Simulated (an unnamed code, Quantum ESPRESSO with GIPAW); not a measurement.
# C_Q, η_Q and the second-order shift of 43Ca in CaCl2 (Hydrophilite)

A plane-wave PAW calculation (PBEsol, the unnamed code) gives this electric field gradient, in 10²¹ V/m² and Cartesian axes, at one Ca site of CaCl2 (Hydrophilite) (atom 1; CaCl6; site symmetry 2/m):

```
      0.4481        0.3957        0.0000
      0.3957        0.4417        0.0000
      0.0000        0.0000       -0.8898
```

43Ca has spin 7/2, Q = -0.0408 barn and |γ|/2π = 2.8689 MHz/T. The cell is the Pnnm form of a database entry, atoms relaxed, static and at 0 K. 

**Task.** Find C_Q, η_Q and ν_Q, and the shift and width of the central transition under fast MAS at 9.4 T and 18.8 T.

1. The tensor is symmetric and traceless. Its eigenvalues, ordered by size, are V_xx = 0.0492, V_yy = 0.8406 and V_zz = -0.8898.

2. η_Q = (V_xx − V_yy)/V_zz = 0.889.

3. C_Q = eQV_zz/h. One unit of 10²¹ V/m² with one barn gives 24.18 MHz, so C_Q = 24.18 × −0.0408 × −0.8898 = 0.878 MHz. A spectrum shows its size, not its sign.

4. ν_Q = 3C_Q/[2I(2I−1)] = 0.063 MHz in size, and P_Q = |C_Q|√(1 + η²/3) = 0.987 MHz.

5. The resonances lie at ν0 = 26.97 and 53.94 MHz, so ν_Q/ν0 is 0.002 at most and second order holds. The centre of gravity moves by δ_Q = −(3/40)(P_Q/ν0)² F × 10⁶ ppm, with F = [I(I+1) − 3/4]/[I²(2I−1)²] = 0.03401: -3.42 ppm at 9.4 T and -0.854 ppm at 18.8 T.

6. Summing the second-order term over orientations gives a full width of 7.63 ppm (0.21 kHz) and 1.91 ppm (0.10 kHz). In ppm both fall as 1/B²: (9.4/18.8)² = 0.250. The spinning rate must pass the static width for this shape to show cleanly.

Cost of the run (unnamed code, SCF and fields at the nuclei, PBEsol, CaCl2, 6 atoms, k-mesh 3×3×4, cutoff 420 eV): 1.5 s of wall time on 4 threads of Arm Neoverse V2, shared host.

[Banner, clock, file and message-heading lines were taken out of the pw.x and gipaw.x logs.]

[Logs are printed without paths, hosts, clocks, repeated set-up lines and the standing remarks that a program may print on its own settings, such as how far it seeks lower states.]

[Hosts, paths, dates, database ids (printed as entryN), source tags and the programs' standing remarks are cut or masked in the printed files.]

[This study's Quantum ESPRESSO runs used a patched development version (8.0dev).]
